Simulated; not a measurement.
# Band extrema and thermoelectric coefficients of CSO, part 2 of 4

Aim: where do the bands of CSO have their extrema, how heavy are electrons and holes, and what Seebeck coefficient follows?

DFT PBEsol, scalar-relativistic, plane waves, PAW; PAW set soft_1.

So far, gap on the ground-state mesh (eV): step 2 (a first look on a coarse mesh) 4.92; step 3 (relaxing cell and atoms, k-mesh 6×6×6) 4.91.

## (4) Relaxing the structure

Band edges move by tens of meV for each per cent of volume, so cell and ions are relaxed before anything is read from the bands.

File input.yaml:

```yaml
crystal:
  lattice:
    - [2.6935898669, -3.4666207042, -0.0037624703]
    - [2.6935898669, 3.4666207042, -0.0037624703]
    - [-0.9702281848, 0.0, 4.108365558]
  atoms:
    - { symbol: C, position: [0.580829272, 0.580829272, 0.2492247495] }
    - { symbol: S, position: [0.3181796235, 0.3181796235, 0.996395911] }
    - { symbol: O, position: [0.7768021046, 0.7768021046, 0.4376583394] }
kpoints:
  mp_grid: { grid: [6, 6, 6] }
hamiltonian:
  xc: pbesol
  pseudopotentials: { kind: paw, paw: { folder: soft_1 }, xc_functional: pbe }
scf:
  occupations: { method: gaussian, width: 0.02 }
output:
  forces: true
  stress: true
  eigenvalues: true
  write_density: true
  write_potential: true
  elf: true
  volumetric_format: npy
relax:
  adjacent_minimum: "off"
  f_tol: 0.005
  max_steps: 80
  cell: { stress_tol: 0.05 }
```

Started as:

```sh
$ dft run input.yaml --threads 4 --pin off --max-ram 10240MiB --backend cpu --events-out ev --progress --plain --runs-dir out
```

Numbers of over 12 decimals in the logs are rounded to 6 here.

The log of the run:

```text
[...]
Crystal: 3 atoms, lattice volume = 76.700 Å³
Basis set: ecut = 420 eV, 1489 PW (Γ), exchange–correlation on 60×60×60 points (8 copies of the dense FFT grid, shifted against one another)
Bands: 12, of which v1, the nominal top of the filled ones, is band 8 counted from 1 (7 counted from 0)
Symmetry: 2 space group operations
[...]
k-points: 68 of 216 (time reversal used)
[...]
SCF iter   1: F=—  HF=-1692.059790 eV  |F-HF|=—  |Δ(HF+E_count)|=         —  Δρ=5.72e-2  dr2=2.43e0  ethr=3.10e-3  ⟨swp⟩=7.2  Hψ=6625  notcnv=0
[...]
SCF iter   9: F=-1691.297044 eV  HF=-1691.297044 eV  |F-HF|=7.75e-9  |Δ(HF+E_count)|=   2.32e-8  Δρ=5.53e-6  dr2=1.95e-8  ethr=6.25e-10  ⟨swp⟩=12.9  Hψ=7102  notcnv=0
SCF 1 converged in 9 iterations: F = -1691.297044 eV  dr2 = 1.95e-8
[...]
relax step   1: F+E_penalty+E_count = -1691.29704367 eV  Δ(F+E_penalty+E_count) = +0.000e0 eV  max|allowed force component| = 4.026e-2 eV/Å  Δτ_max = 0.0000 Å  P = -0.059 GPa  Ω = 76.700 Å³  (9 SCF iters, dr2 threshold 1.00e-7 eV, accepted)
Crystal: 3 atoms, lattice volume = 76.422 Å³
Basis set: ecut = 420 eV, 1481 PW (Γ), exchange–correlation on 60×60×60 points (8 copies of the dense FFT grid, shifted against one another)
[...]
SCF iter   6: F=-1691.297552 eV  HF=-1691.297552 eV  |F-HF|=9.58e-10  |Δ(HF+E_count)|=   1.66e-8  Δρ=2.17e-6  dr2=2.22e-9  ethr=6.33e-10  ⟨swp⟩=10.0  Hψ=5337  notcnv=0
SCF 2 converged in 6 iterations: F = -1691.297552 eV  dr2 = 2.22e-9
relax step   2: F+E_penalty+E_count = -1691.29755185 eV  Δ(F+E_penalty+E_count) = -5.082e-4 eV  max|allowed force component| = 1.655e-2 eV/Å  Δτ_max = 0.0024 Å  P = -0.050 GPa  Ω = 76.422 Å³  energy of the carried Pulay correction = +2.788e-4 eV  (6 SCF iters, dr2 threshold 1.01e-7 eV, accepted)
Crystal: 3 atoms, lattice volume = 74.755 Å³
Basis set: ecut = 420 eV, 1451 PW (Γ), exchange–correlation on 60×60×60 points (8 copies of the dense FFT grid, shifted against one another)
[...]
SCF iter   7: F=-1691.299964 eV  HF=-1691.299964 eV  |F-HF|=1.44e-8  |Δ(HF+E_count)|=   3.17e-8  Δρ=4.89e-6  dr2=1.77e-8  ethr=1.71e-10  ⟨swp⟩=12.0  Hψ=6561  notcnv=0
SCF 3 converged in 7 iterations: F = -1691.299964 eV  dr2 = 1.77e-8
relax step   3: F+E_penalty+E_count = -1691.29996383 eV  Δ(F+E_penalty+E_count) = -2.412e-3 eV  max|allowed force component| = 4.575e-2 eV/Å  Δτ_max = 0.0062 Å  P = +0.035 GPa  Ω = 74.755 Å³  energy of the carried Pulay correction = +1.975e-3 eV  (7 SCF iters, dr2 threshold 2.74e-8 eV, accepted)
[...]
relax step   4: F+E_penalty+E_count = -1691.30018597 eV  Δ(F+E_penalty+E_count) = -2.221e-4 eV  max|allowed force component| = 2.465e-2 eV/Å  Δτ_max = 0.0074 Å  P = +0.025 GPa  Ω = 74.588 Å³  energy of the carried Pulay correction = +2.147e-3 eV  (5 SCF iters, dr2 threshold 1.31e-7 eV, accepted)
[...]
relax step   5: F+E_penalty+E_count = -1691.30021663 eV  Δ(F+E_penalty+E_count) = -3.066e-5 eV  max|allowed force component| = 1.749e-3 eV/Å  Δτ_max = 0.0009 Å  P = +0.007 GPa  Ω = 74.581 Å³  energy of the carried Pulay correction = +2.155e-3 eV  (4 SCF iters, dr2 threshold 3.80e-8 eV, accepted)
[...]
relax step   6: F+E_penalty+E_count = -1691.29857447 eV  Δ(F+E_penalty+E_count) = +1.642e-3 eV  max|allowed force component| = 1.668e-3 eV/Å  Δτ_max = 0.0000 Å  P = -0.032 GPa  Ω = 74.581 Å³  stress off target by 5.86e-2 GPa  SCF on the basis re-selected at this cell (its energy is not comparable with the rows above)  (8 SCF iters)
[...]
relax step   7: F+E_penalty+E_count = -1691.29975935 eV  Δ(F+E_penalty+E_count) = -1.185e-3 eV  max|allowed force component| = 8.337e-3 eV/Å  Δτ_max = 0.0065 Å  P = +0.014 GPa  Ω = 73.717 Å³  energy of the carried Pulay correction = +9.425e-4 eV  (8 SCF iters, dr2 threshold 8.59e-9 eV, accepted)
[...]
relax step   8: F+E_penalty+E_count = -1691.29982142 eV  Δ(F+E_penalty+E_count) = -6.207e-5 eV  max|allowed force component| = 5.502e-3 eV/Å  Δτ_max = 0.0024 Å  P = +0.001 GPa  Ω = 73.653 Å³  energy of the carried Pulay correction = +9.852e-4 eV  (6 SCF iters, dr2 threshold 4.34e-9 eV, accepted)
[...]
relax step   9: F+E_penalty+E_count = -1691.29981019 eV  Δ(F+E_penalty+E_count) = +1.123e-5 eV  max|allowed force component| = 4.603e-3 eV/Å  Δτ_max = 0.0026 Å  P = +0.006 GPa  Ω = 73.641 Å³  energy of the carried Pulay correction = +9.540e-4 eV  (7 SCF iters, dr2 threshold 1.89e-9 eV, accepted)
[...]
SCF iter   8: F=-1691.298965 eV  HF=-1691.298965 eV  |F-HF|=1.00e-11  |Δ(HF+E_count)|=  6.41e-11  Δρ=1.48e-7  dr2=1.88e-11  ethr=1.00e-12  ⟨swp⟩=6.1  Hψ=4720  notcnv=0
SCF 10 converged in 8 iterations: F = -1691.298965 eV  dr2 = 1.88e-11
relax step  10: F+E_penalty+E_count = -1691.29896451 eV  Δ(F+E_penalty+E_count) = +8.457e-4 eV  max|allowed force component| = 4.517e-3 eV/Å  Δτ_max = 0.0000 Å  P = -0.004 GPa  Ω = 73.641 Å³  stress off target by 3.38e-2 GPa  SCF on the basis re-selected at this cell (its energy is not comparable with the rows above)  (8 SCF iters)
[...]
SCF converged after 8 iterations
Free energy (F): -1691.298965 eV
[...]
Internal energy: -1691.298965 eV  (E = F + TS)
E sigma→0 (E₀):  -1691.298965 eV
Fermi energy:    0.892008 eV
[...]
--- Forces (eV/Å), atoms counted from 1 ---
  atom   1  C     -0.00357133    -0.00000000    -0.00340742
  atom   2  S     -0.00094639     0.00000000    -0.00094871
  atom   3  O      0.00451703     0.00000000     0.00435548
  max |Σ_I F_I| component: 6.90e-7 eV/Å
--- Stress (GPa, compression-positive) ---
        0.016270       0.000000      -0.002852
        0.000000      -0.033794      -0.000000
       -0.002857      -0.000000       0.005606
  P = ⅓ Tr σ = -0.0040 GPa (-0.040 kbar)
--- Band table (eV; the first three rows and the last of 68) ---
  k-point 0: bands = [... 4 lower, -5.8025, -5.5881, -1.6957, -1.6763, 3.3564, 3.3718, 4.0439, 6.9938]
  k-point 1: bands = [... 4 lower, -5.8254, -5.6854, -1.7820, -1.6617, 3.3975, 3.4835, 4.5372, 6.9696]
  k-point 2: bands = [... 4 lower, -5.8344, -5.8285, -1.9747, -1.5923, 3.4795, 3.8159, 5.5984, 6.9419]
  k-point 67: bands = [... 4 lower, -6.1461, -6.0981, -2.1132, -2.0710, 4.1504, 4.1849, 5.9887, 7.9031]
--- Relaxed structure (8 steps of the walk, 8 accepted, 2 SCFs on fresh bases) ---
[...]
cell:  # Å, volume = 73.6414 Å³
    - [2.732449, -3.321229, -0.026701]
    - [2.732449, 3.321229, -0.026701]
    - [-1.019270, 9.119249141472863e-18, 4.067296]
  atoms:
    - { symbol: C, position: [0.580729, 0.580729, 0.249669] }
    - { symbol: S, position: [0.318961, 0.318961, 0.990764] }
    - { symbol: O, position: [0.776121, 0.776121, 0.442846] }
```

The job ended after 23 s (4 threads of Arm Neoverse V1, shared host; peak memory 0.43 GiB; 89 s of CPU time).

Relaxation path:

| step | energy less that of the first step (eV) | largest force component (eV/Å) | pressure (GPa) | volume (Å³) |
| --- | --- | --- | --- | --- |
| 1 | 0.0000 | 0.0403 | -0.06 | 76.70 |
| 2 | -0.0005 | 0.0166 | -0.05 | 76.42 |
| 3 | -0.0029 | 0.0457 | 0.03 | 74.76 |
| 4 | -0.0031 | 0.0246 | 0.03 | 74.59 |
| 5 | -0.0032 | 0.0017 | 0.01 | 74.58 |
| 6* | -0.0015 | 0.0017 | -0.03 | 74.58 |
| 7 | -0.0027 | 0.0083 | 0.01 | 73.72 |
| 8 | -0.0028 | 0.0055 | 0.00 | 73.65 |
| 9 | -0.0028 | 0.0046 | 0.01 | 73.64 |
| 10* | -0.0019 | 0.0045 | 0.00 | 73.64 |

Relaxation steps marked * repeat the geometry before them on a plane-wave basis chosen anew for their cell, so energy and pressure can jump there.

The run keeps the 2 symmetry operations that it works with, so distortions that break them were not tested.

| cell as run | before | after | change |
| --- | --- | --- | --- |
| a (Å) | 4.390 | 4.301 | -2.0 % |
| b (Å) | 4.390 | 4.301 | -2.0 % |
| c (Å) | 4.221 | 4.193 | -0.7 % |
| α (°) | 98.16 | 99.23 | +1.1 % |
| β (°) | 98.16 | 99.23 | +1.1 % |
| γ (°) | 104.31 | 101.11 | -3.1 % |
| volume (Å³/atom) | 25.57 | 24.55 | -4.0 % |

The atoms that moved most (Å, as changes of fractional coordinates times the final cell):

| atom | dx | dy | dz | length |
| --- | --- | --- | --- | --- |
| S2 | 0.010 | 0.000 | -0.023 | 0.025 |
| O3 | -0.009 | 0.000 | 0.021 | 0.023 |

Final coordinates:

```
C S O
1.0
     2.73245   -3.32123   -0.02670
     2.73245    3.32123   -0.02670
    -1.01927    0.00000    4.06730
C S O
1 1 1
Direct
  0.58073 0.58073 0.24967
  0.31896 0.31896 0.99076
  0.77612 0.77612 0.44285
```

Numbers from this step:

| Item | Value |
| --- | --- |
| free energy | -1691.2990 eV |
| pressure | -0.003973 GPa |
| energy per atom | -563.7663 eV |
| volume per atom | 24.55 Å³/atom |
| CBM k | 0.1667, -0.1667, 0 |
| gap on the ground-state mesh | 4.868 eV |
| direct gap on the ground-state mesh | 5.006 eV |

Electrostatic potential energy in the ac plane of the conventional cell at fractional y = 0.000, with atoms of C and S and O within 0.2 Å of it. With pseudopotentials it is smooth inside the atoms' cores, unlike the true potential.

Values in eV, 11 rows by 15 columns, each cell a mean:
```
  4   1 -12 -40 -37 -39 -32  -6   2   4   5   5   6   6   5
  4   1  -7 -27 -36 -29 -10   1   4   5   5   6   6   6   5
  5   3   0  -5  -7  -3   2   4   5   5   6   5   5   6   5
  5   4   4   3   3   4   5   5   5   5   5   3   2   4   5
  5   5   5   5   5   5   5   5   4   3  -3 -22 -25  -9   4
  6   6   6   5   5   5   4   3   0  -4 -28 -44 -42 -21   3
  6   6   6   5   5   4   2  -5 -22 -32 -45 -47 -38 -12   4
  6   6   5   5   3   1  -2 -24 -48 -50 -43 -28 -13   2   5
  6   5   4   1  -7 -13 -14 -37 -50 -47 -22  -1   3   5   6
  5   4   0 -14 -35 -41 -35 -27 -32 -22  -4   3   5   5   6
  5   3  -7 -35 -37 -36 -41 -15  -4   0   3   4   5   5   5
```
Columns run along a (5.5 Å; values clipped at the 3rd and 97th percentile), rows up along c (4.2 Å), edges of the conventional cell, whose origin can differ from the input's. Atoms in or near the plane, at fractional coordinates: C at (0.58, 0.25), S at (0.32, 0.99), O at (0.78, 0.44).

ELF in the ac plane of the conventional cell at fractional y = 0.000, with atoms of C and S and O within 0.2 Å of it. It is the smooth field of the valence electrons, not physical close to the nuclei.

Ten even steps from '0' (0.00) to '9' (0.90), each cell a mean:
```
389723786310000
169989974100000
037999851002430
004776410147874
100221001479997
200000124676798
100123466785797
003666773488873
037988883366530
169974798653100
389820488630000
```
Columns run along a (5.5 Å), rows up along c (4.2 Å), edges of the conventional cell, whose origin can differ from the input's. Atoms in or near the plane, at fractional coordinates: C at (0.58, 0.25), S at (0.32, 0.99), O at (0.78, 0.44).

Valence density in the ac plane of the conventional cell at fractional y = 0.000, with atoms of C and S and O within 0.2 Å of it. It is the smooth field of the valence electrons, not physical close to the nuclei.

Ten steps, logarithmic in the rise over the least value, from '_' (0.0 e/Å³) to '@' (6.4 e/Å³), each cell a mean:
```
..::++**++++**==--..__________
__::==++****++--..____________
__..--======--..______......__
____..::::::..____..::--==--::
..______________..--++##%%**--
..__________....--++##@@@@##==
________....::==++##%%@@@@**--
______..::--==****##%%##**==..
____::--==++**####****==--..__
__..--++******##**++==::..____
__::==**++==****++--::________
```
Columns run along a (5.5 Å), rows up along c (4.2 Å), edges of the conventional cell, whose origin can differ from the input's. Atoms in or near the plane, at fractional coordinates: C at (0.58, 0.25), S at (0.32, 0.99), O at (0.78, 0.44).

(Part 2 of 4 ends here.)

[Launcher and loader lines and one remark on files are left out of these logs.]

[Logs are printed without paths, hosts, clocks, repeated set-up lines and the standing remarks that a program may print on its own settings, such as how far it seeks lower states.]

[Hosts, paths, dates, database ids (printed as entryN), source tags and the programs' standing remarks are cut or masked in the printed files.]
